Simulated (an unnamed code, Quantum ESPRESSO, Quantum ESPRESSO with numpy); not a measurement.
# MgO: band edges in two programs, part 3 of 5

Aim: do two plane-wave programs agree on the gap, masses and deformation potentials of MgO?

Quantum ESPRESSO 7.5 and the unnamed code; DFT PBEsol, scalar-relativistic, plane waves, PseudoDojo norm-conserving pseudopotentials.

So far, gap on the ground-state mesh (eV): step 2 (ground state, Quantum ESPRESSO) 3.31.

### Step 5. Transport from the interpolated bands, Quantum ESPRESSO

Boltzmann transport with one relaxation time: doping only moves the chemical potential, and τ drops out of the Seebeck and Hall coefficients.

This step: DFT PBEsol, scalar-relativistic, plane waves, PseudoDojo norm-conserving pseudopotentials (Quantum ESPRESSO with numpy post-processing).

Numbers from this step:

```yaml
hole_density_of_states_mass_at_300_k: 1.26 m_e, all valleys
electron_density_of_states_mass_at_300_k: 0.353 m_e, all valleys; rough where light
gap_used: 3.305 eV
```

Mean of the diagonal. Seebeck coefficient against n-type doping:

```
n-type doping (cm^-3)  300 K (μV/K)  600 K (μV/K)  900 K (μV/K)
               1.0e17          -556          -648          -702
               1.0e18          -359          -450          -504
               3.0e18          -268          -357          -410
               1.0e19          -174          -257          -309
               3.0e19          -102          -172          -220
               1.0e20         -50.3         -95.8          -133
               3.0e20         -25.8         -50.7         -74.7
               1.0e21         -12.7         -24.9             -
```

Mean of the diagonal. Seebeck coefficient against p-type doping:

```
p-type doping (cm^-3)  300 K (μV/K)  600 K (μV/K)  900 K (μV/K)
               1.0e17           722           838           947
               1.0e18           524           639           749
               3.0e18           430           545           654
               1.0e19           328           442           551
               3.0e19           238           350           458
               1.0e20           151           254           360
               3.0e20          90.6           181           280
               1.0e21          53.9           135           214
```

Settings: bands on 18×18×14 points, 1883 star functions (5 a point), sums on 108×108×77; no shift of the gap.

The thermal density-of-states mass of electrons, 0.35 mₑ, agrees with 0.35 mₑ from the curvature and the valley count.

### Step 6. Deformation potentials, Quantum ESPRESSO

Levels of different cells share no zero. Differences between bands need none; single edges are taken against the potential at the nuclei and a deep semicore band.

This step gave:

```yaml
modulus_for_uniform_scaling_voigt: 130.9 GPa
conduction_volume_potential: -1.589 eV, from the deepest semicore band
valence_volume_potential: 3.47 eV, from the deepest semicore band
longitudinal_constants: 182.2, 182.2, 259.1 GPa, along x, y and z of the run's Cartesian frame, ions relaxed
effective_acoustic_potentials: 1.51, 4.13 eV, electrons and holes, as the scattering model takes them: the volume part, with a shear part where a uniaxial potential or b and d were obtained; below cubic symmetry the r.m.s. over the strain directions that were run, each counted once
bulk_modulus: 130.6 GPa
volume_deformation_potential_of_the_gap: -5.059 eV, dE_gap/dlnV
pressure_coefficient_of_the_gap: 38.3 meV/GPa
```

Central differences at +-0.01; hydro per unit volume strain; mean over a degenerate set; potential at the nuclei: smooth potential under a Gaussian of 0.2 Å, mean over atoms; neither reference gives absolute potentials. Deformation, by row:

```
strain        band  point  kx (Å⁻¹)  ky (Å⁻¹)  kz (Å⁻¹)  dE/d(strain), from the electrostatic potential at the nuclei (eV)  the same from the deepest semicore band (eV)  lowest branch less the mean (eV)  highest branch less the mean (eV)
 hydro  conduction      Γ         0         0         0                                                             -3.013                                        -1.589                                 -                                  -
 hydro     valence      Γ         0         0         0                                                              2.046                                          3.47                                 -                                  -
    xx  conduction      Γ         0         0         0                                                             -3.309                                        -1.847                                 -                                  -
    xx     valence      Γ         0         0         0                                                              1.127                                         2.589                                 -                                  -
    zz  conduction      Γ         0         0         0                                                             -2.417                                        -1.067                                 -                                  -
    zz     valence      Γ         0         0         0                                                              3.885                                         5.235                                 -                                  -
```

One per cent more volume, by uniform scaling, moves the gap of 3.31 eV by -51 meV.

### Step 7. Zone-centre phonons and dielectric response, Quantum ESPRESSO

Polar scattering is set by the two dielectric constants and the longitudinal optical modes, which linear response at the zone centre gives.

This step: DFT PBEsol, scalar-relativistic, plane waves, PseudoDojo norm-conserving pseudopotentials (Quantum ESPRESSO 7.5).

ph.in reads:

```
phonons
&INPUTPH
  prefix = 'x'
  outdir = './tmp'
  fildyn = 'g.dyn'
  tr2_ph = 1.0d-16
  epsil  = .true.
/
0.000000000 0.000000000 0.000000000
```

scf.in reads:

```
&CONTROL
  calculation = 'scf'
  prefix      = 'x'
  outdir      = './tmp'
  pseudo_dir  = './pseudo'
  tprnfor     = .true.
  tstress     = .true.
/
&SYSTEM
  ibrav       = 0
  nat         = 4
  ntyp        = 2
  ecutwfc     = 84.0
  occupations = 'fixed'
  nbnd        = 18
/
&ELECTRONS
  conv_thr         = 1.0d-12
  mixing_beta      = 0.7
  electron_maxstep = 100
/
ATOMIC_SPECIES
 Mg     24.3050  Mg.upf
 O      15.9990  O.upf
CELL_PARAMETERS angstrom
     3.492436128    0.000000000    0.000000000
    -1.746218064    3.024538408    0.000000000
     0.000000000    0.000000000    4.194192828
ATOMIC_POSITIONS crystal
 Mg     0.666666667   0.333333333   0.750000000
 Mg     0.333333333   0.666666667   0.250000000
 O      0.666666667   0.333333333   0.250000000
 O      0.333333333   0.666666667   0.750000000
K_POINTS automatic
 9 9 6 0 0 0
```

On the command line:

```console
$ OMP_NUM_THREADS=1 mpirun -n 4 ph.x -nk 4 -in ph.in > ph.out
```

The program printed:

```text
[banner, memory and clock lines left out]
Program PHONON v.7.5

     ./tmp/x.save/

     IMPORTANT: XC functional enforced from input :
     Exchange-correlation= PBESOL
                           (   1   4  10   8   0   0   0)
     Any further DFT definition will be discarded
     Please, verify this is what you really want

     G-vector sticks info

     Reading collected, re-writing distributed wavefunctions in ./tmp/

     Number and degeneracy of irreps per q-point
       N         xq(1)         xq(2)         xq(3)   N irreps
       1   0.000000000   0.000000000   0.000000000       8
        1   1   2   2   1   1   2   2

     Calculation of q =    0.0000000   0.0000000   0.0000000

     phonons

     bravais-lattice index     =            0
     lattice parameter (alat)  =       6.5997  a.u.
     unit-cell volume          =     298.9734 (a.u.)^3
     number of atoms/cell      =            4
     number of atomic types    =            2
     kinetic-energy cut-off    =      84.0000  Ry
     charge density cut-off    =     336.0000  Ry
     convergence threshold     =      1.0E-16
     beta                      =       0.7000
     number of iterations used =            4
     Exchange-correlation= PBESOL
                           (   1   4  10   8   0   0   0)

     celldm(1)=    6.59975  celldm(2)=    0.00000  celldm(3)=    0.00000
     celldm(4)=    0.00000  celldm(5)=    0.00000  celldm(6)=    0.00000

     crystal axes: (cart. coord. in units of alat)
               a(1) = (  1.0000  0.0000  0.0000 )
               a(2) = ( -0.5000  0.8660  0.0000 )
               a(3) = (  0.0000  0.0000  1.2009 )

     reciprocal axes: (cart. coord. in units 2 pi/alat)
               b(1) = (  1.0000  0.5774 -0.0000 )
               b(2) = (  0.0000  1.1547  0.0000 )
               b(3) = (  0.0000 -0.0000  0.8327 )

     Atoms inside the unit cell:

     Cartesian axes

     site n.  atom      mass           positions (alat units)
        1  Mg     24.3050   tau(    1) = (    0.50000    0.28868    0.90070  )
        2  Mg     24.3050   tau(    2) = (   -0.00000    0.57735    0.30023  )
        3  O      15.9990   tau(    3) = (    0.50000    0.28868    0.30023  )
        4  O      15.9990   tau(    4) = (   -0.00000    0.57735    0.90070  )

     Computing dynamical matrix for
                    q = (   0.0000000   0.0000000   0.0000000 )

     25 Sym.Ops. (with q -> -q+G )

     G cutoff =  370.7099  (  31061 G-vectors)     FFT grid: ( 40, 40, 48)
     number of k points=    48
                       cart. coord. in units 2pi/alat
        k(    1) = (   0.0000000   0.0000000   0.0000000), wk =   0.0041152
        k(    2) = (   0.0000000   0.0000000   0.1387806), wk =   0.0082305
        k(    3) = (   0.0000000   0.0000000   0.2775612), wk =   0.0082305
        k(    4) = (   0.0000000   0.0000000  -0.4163419), wk =   0.0041152
        k(    5) = (   0.0000000   0.1283001   0.0000000), wk =   0.0246914
        k(    6) = (   0.0000000   0.1283001   0.1387806), wk =   0.0493827
        k(    7) = (   0.0000000   0.1283001   0.2775612), wk =   0.0493827
        k(    8) = (   0.0000000   0.1283001  -0.4163419), wk =   0.0246914
        k(    9) = (   0.0000000   0.2566001   0.0000000), wk =   0.0246914
        k(   10) = (   0.0000000   0.2566001   0.1387806), wk =   0.0493827
        k(   11) = (   0.0000000   0.2566001   0.2775612), wk =   0.0493827
        k(   12) = (   0.0000000   0.2566001  -0.4163419), wk =   0.0246914
        k(   13) = (   0.0000000   0.3849002   0.0000000), wk =   0.0246914
        k(   14) = (   0.0000000   0.3849002   0.1387806), wk =   0.0493827
        k(   15) = (   0.0000000   0.3849002   0.2775612), wk =   0.0493827
        k(   16) = (   0.0000000   0.3849002  -0.4163419), wk =   0.0246914
[...]
k(   41) = (   0.2222222   0.5132002   0.0000000), wk =   0.0493827
        k(   42) = (   0.2222222   0.5132002   0.1387806), wk =   0.0987654
        k(   43) = (   0.2222222   0.5132002   0.2775612), wk =   0.0987654
        k(   44) = (   0.2222222   0.5132002  -0.4163419), wk =   0.0493827
        k(   45) = (   0.3333333   0.5773503   0.0000000), wk =   0.0082305
        k(   46) = (   0.3333333   0.5773503   0.1387806), wk =   0.0164609
        k(   47) = (   0.3333333   0.5773503   0.2775612), wk =   0.0164609
        k(   48) = (   0.3333333   0.5773503  -0.4163419), wk =   0.0082305

     PseudoPot. # 1 for Mg read from file:
     ./pseudo/Mg.upf
     Pseudo is Norm-conserving, Zval = 10.0
     Using radial grid of 1510 points,  4 beta functions with:
                l(1) =   0
                l(2) =   0
                l(3) =   1
                l(4) =   1

     PseudoPot. # 2 for O  read from file:
     ./pseudo/O.upf
     Pseudo is Norm-conserving + core correction, Zval =  6.0
     Using radial grid of  936 points,  5 beta functions with:
                l(1) =   0
                l(2) =   0
                l(3) =   1
                l(4) =   1
                l(5) =   2

     Mode symmetry, D_6h(6/mmm) point group:

     Electric field:
     Dielectric constant
     Born effective charges as d Force / d E

     Atomic displacements:
     There are    8 irreducible representations

     Representation     1      1 modes -  To be done

     Representation     2      1 modes -  To be done

     Representation     3      2 modes -  To be done

     Representation     4      2 modes -  To be done

     Representation     5      1 modes -  To be done

     Representation     6      1 modes -  To be done

     Representation     7      2 modes -  To be done

     Representation     8      2 modes -  To be done

     Alpha used in Ewald sum =   2.8000

     Electric Fields Calculation

      thresh= 1.000E-02 alpha_mix =  0.700 |ddv_scf|^2 =  2.263E-08

      thresh= 1.504E-05 alpha_mix =  0.700 |ddv_scf|^2 =  7.624E-10

      thresh= 2.761E-06 alpha_mix =  0.700 |ddv_scf|^2 =  5.421E-11

      thresh= 7.363E-07 alpha_mix =  0.700 |ddv_scf|^2 =  8.559E-13

      thresh= 9.251E-08 alpha_mix =  0.700 |ddv_scf|^2 =  2.487E-15

      thresh= 4.987E-09 alpha_mix =  0.700 |ddv_scf|^2 =  5.242E-17

     End of electric fields calculation

          Dielectric constant in cartesian axis

          (       3.035674228       0.000000000       0.000000000 )
          (       0.000000000       3.035674228       0.000000000 )
          (       0.000000000      -0.000000000       3.059977672 )

          Effective charges (d Force / dE) in cartesian axis without acoustic sum rule applied (asr)

           atom    1  Mg    Mean Z*:        1.85985
      Ex  (        1.78059       -0.00000        0.00000 )
      Ey  (        0.00000        1.78059        0.00000 )
[...]
Ex  (       -1.78023        0.00000        0.00000 )
      Ey  (        0.00000       -1.78023        0.00000 )
      Ez  (        0.00000       -0.00000       -2.01770 )

          Effective charges Sum: Mean:        0.00093
              0.00072        0.00000        0.00000
              0.00000        0.00072        0.00000
              0.00000        0.00000        0.00134

          Effective charges (d Force / dE) in cartesian axis with asr applied:
           atom    1  Mg    Mean Z*:        1.85962
      E*x (        1.78041       -0.00000       -0.00000 )
      E*y (       -0.00000        1.78041       -0.00000 )
      E*z (        0.00000       -0.00000        2.01803 )
           atom    2  Mg    Mean Z*:        1.85962
      E*x (        1.78041       -0.00000       -0.00000 )
      E*y (       -0.00000        1.78041       -0.00000 )
      E*z (        0.00000        0.00000        2.01803 )
           atom    3  O     Mean Z*:       -1.85962
      E*x (       -1.78041        0.00000        0.00000 )
      E*y (       -0.00000       -1.78041        0.00000 )
      E*z (       -0.00000        0.00000       -2.01803 )
           atom    4  O     Mean Z*:       -1.85962
      E*x (       -1.78041        0.00000        0.00000 )
      E*y (        0.00000       -1.78041        0.00000 )
      E*z (        0.00000       -0.00000       -2.01803 )

     Representation #   1 mode #   1

     Self-consistent Calculation

      thresh= 1.000E-02 alpha_mix =  0.700 |ddv_scf|^2 =  4.158E-05

      thresh= 6.448E-04 alpha_mix =  0.700 |ddv_scf|^2 =  5.262E-06

      thresh= 2.294E-04 alpha_mix =  0.700 |ddv_scf|^2 =  8.283E-09

      thresh= 9.101E-06 alpha_mix =  0.700 |ddv_scf|^2 =  2.374E-10

      thresh= 1.541E-06 alpha_mix =  0.700 |ddv_scf|^2 =  6.179E-12

      thresh= 2.486E-07 alpha_mix =  0.700 |ddv_scf|^2 =  1.115E-14

      thresh= 1.056E-08 alpha_mix =  0.700 |ddv_scf|^2 =  8.937E-16

      thresh= 2.989E-09 alpha_mix =  0.700 |ddv_scf|^2 =  3.914E-18

     End of self-consistent calculation

     Convergence has been achieved

     Representation #   2 mode #   2

     Self-consistent Calculation

      thresh= 1.000E-02 alpha_mix =  0.700 |ddv_scf|^2 =  1.609E-05

      thresh= 4.011E-04 alpha_mix =  0.700 |ddv_scf|^2 =  2.303E-06

[...]
End of self-consistent calculation

     Convergence has been achieved

     Representation #   3 modes #   3   4

     Self-consistent Calculation

[...]
End of self-consistent calculation

     Convergence has been achieved

     Representation #   4 modes #   5   6

     Self-consistent Calculation

[...]
End of self-consistent calculation

     Convergence has been achieved

     Representation #   5 mode #   7

     Self-consistent Calculation

[...]
End of self-consistent calculation

     Convergence has been achieved

     Representation #   6 mode #   8

     Self-consistent Calculation

[...]
End of self-consistent calculation

     Convergence has been achieved

     Representation #   7 modes #   9  10

     Self-consistent Calculation

[...]
thresh= 6.795E-09 alpha_mix =  0.700 |ddv_scf|^2 =  9.502E-17

     End of self-consistent calculation

     Convergence has been achieved

     Representation #   8 modes #  11  12

     Self-consistent Calculation

      thresh= 1.000E-02 alpha_mix =  0.700 |ddv_scf|^2 =  2.668E-06

      thresh= 1.633E-04 alpha_mix =  0.700 |ddv_scf|^2 =  1.201E-08

      thresh= 1.096E-05 alpha_mix =  0.700 |ddv_scf|^2 =  2.635E-10

      thresh= 1.623E-06 alpha_mix =  0.700 |ddv_scf|^2 =  1.663E-11

      thresh= 4.078E-07 alpha_mix =  0.700 |ddv_scf|^2 =  8.269E-14

      thresh= 2.876E-08 alpha_mix =  0.700 |ddv_scf|^2 =  4.510E-16

      thresh= 2.124E-09 alpha_mix =  0.700 |ddv_scf|^2 =  3.138E-17

     End of self-consistent calculation

     Convergence has been achieved

     Number of q in the star =    1
     List of q in the star:
          1   0.000000000   0.000000000   0.000000000

          Dielectric constant in cartesian axis

          (       3.035674228       0.000000000       0.000000000 )
          (       0.000000000       3.035674228       0.000000000 )
          (       0.000000000      -0.000000000       3.059977672 )

          Effective charges (d Force / dE) in cartesian axis without acoustic sum rule applied (asr)

           atom    1  Mg    Mean Z*:        1.85985
      Ex  (        1.78059       -0.00000        0.00000 )
      Ey  (        0.00000        1.78059        0.00000 )
      Ez  (        0.00000       -0.00000        2.01837 )
           atom    2  Mg    Mean Z*:        1.85985
      Ex  (        1.78059       -0.00000        0.00000 )
      Ey  (       -0.00000        1.78059        0.00000 )
      Ez  (        0.00000        0.00000        2.01837 )
           atom    3  O     Mean Z*:       -1.85939
      Ex  (       -1.78023        0.00000        0.00000 )
      Ey  (        0.00000       -1.78023        0.00000 )
      Ez  (       -0.00000        0.00000       -2.01770 )
           atom    4  O     Mean Z*:       -1.85939
      Ex  (       -1.78023        0.00000        0.00000 )
      Ey  (        0.00000       -1.78023        0.00000 )
      Ez  (        0.00000       -0.00000       -2.01770 )

          Effective charges Sum: Mean:        0.00093
              0.00072        0.00000        0.00000
              0.00000        0.00072        0.00000
              0.00000        0.00000        0.00134

          Effective charges (d Force / dE) in cartesian axis with asr applied:
           atom    1  Mg    Mean Z*:        1.85962
      E*x (        1.78041       -0.00000       -0.00000 )
      E*y (       -0.00000        1.78041       -0.00000 )
      E*z (        0.00000       -0.00000        2.01803 )
           atom    2  Mg    Mean Z*:        1.85962
      E*x (        1.78041       -0.00000       -0.00000 )
      E*y (       -0.00000        1.78041       -0.00000 )
      E*z (        0.00000        0.00000        2.01803 )
           atom    3  O     Mean Z*:       -1.85962
      E*x (       -1.78041        0.00000        0.00000 )
      E*y (       -0.00000       -1.78041        0.00000 )
      E*z (       -0.00000        0.00000       -2.01803 )
           atom    4  O     Mean Z*:       -1.85962
      E*x (       -1.78041        0.00000        0.00000 )
      E*y (        0.00000       -1.78041        0.00000 )
      E*z (        0.00000       -0.00000       -2.01803 )

     Diagonalizing the dynamical matrix

     q = (    0.000000000   0.000000000   0.000000000 )

 **************************************************************************
     freq (    1) =      -1.089461 [THz] =     -36.340513 [cm-1]
     freq (    2) =      -1.089461 [THz] =     -36.340512 [cm-1]
     freq (    3) =       1.468762 [THz] =      48.992631 [cm-1]
     freq (    4) =       8.574463 [THz] =     286.013307 [cm-1]
     freq (    5) =       8.574463 [THz] =     286.013307 [cm-1]
     freq (    6) =      11.219178 [THz] =     374.231507 [cm-1]
     freq (    7) =      12.293829 [THz] =     410.077979 [cm-1]
     freq (    8) =      14.708553 [THz] =     490.624518 [cm-1]
     freq (    9) =      14.708553 [THz] =     490.624518 [cm-1]
     freq (   10) =      14.967424 [THz] =     499.259532 [cm-1]
     freq (   11) =      14.967424 [THz] =     499.259533 [cm-1]
     freq (   12) =      15.982606 [THz] =     533.122358 [cm-1]
 **************************************************************************

     Mode symmetry, D_6h(6/mmm) point group:

     freq (   1-   2) =        -36.3  [cm-1]   --> E_1u            I
     freq (   3-   3) =         49.0  [cm-1]   --> A_2u            I
     freq (   4-   5) =        286.0  [cm-1]   --> E_2g            R
     freq (   6-   6) =        374.2  [cm-1]   --> A_2u            I
     freq (   7-   7) =        410.1  [cm-1]   --> B_1g
     freq (   8-   9) =        490.6  [cm-1]   --> E_1u            I
     freq (  10-  11) =        499.3  [cm-1]   --> E_2g            R
     freq (  12-  12) =        533.1  [cm-1]   --> B_1g
```

ε∞:

```
3.04 0.00 0.00
0.00 3.04 0.00
0.00 0.00 3.06
```

Born charge (rows field, columns displacement), before the sum rule (e), principal values of the symmetric part by kind of site:

```
atom  atoms with these values    low  middle   high   mean
 Mg1                        2   1.78    1.78   2.02   1.86
  O3                        2  -2.02   -1.78  -1.78  -1.86
```

In full for O3:

```
-1.78  0.00  0.00
 0.00 -1.78  0.00
 0.00  0.00 -2.02
```

(Part 3 of 5 ends here.)

[Launcher and loader lines and one remark on files are left out of these logs.]

[Logs are printed without paths, hosts, clocks, repeated set-up lines and the standing remarks that a program may print on its own settings, such as how far it seeks lower states.]

[Hosts, paths, dates, database ids (printed as entryN), source tags and the programs' standing remarks are cut or masked in the printed files.]
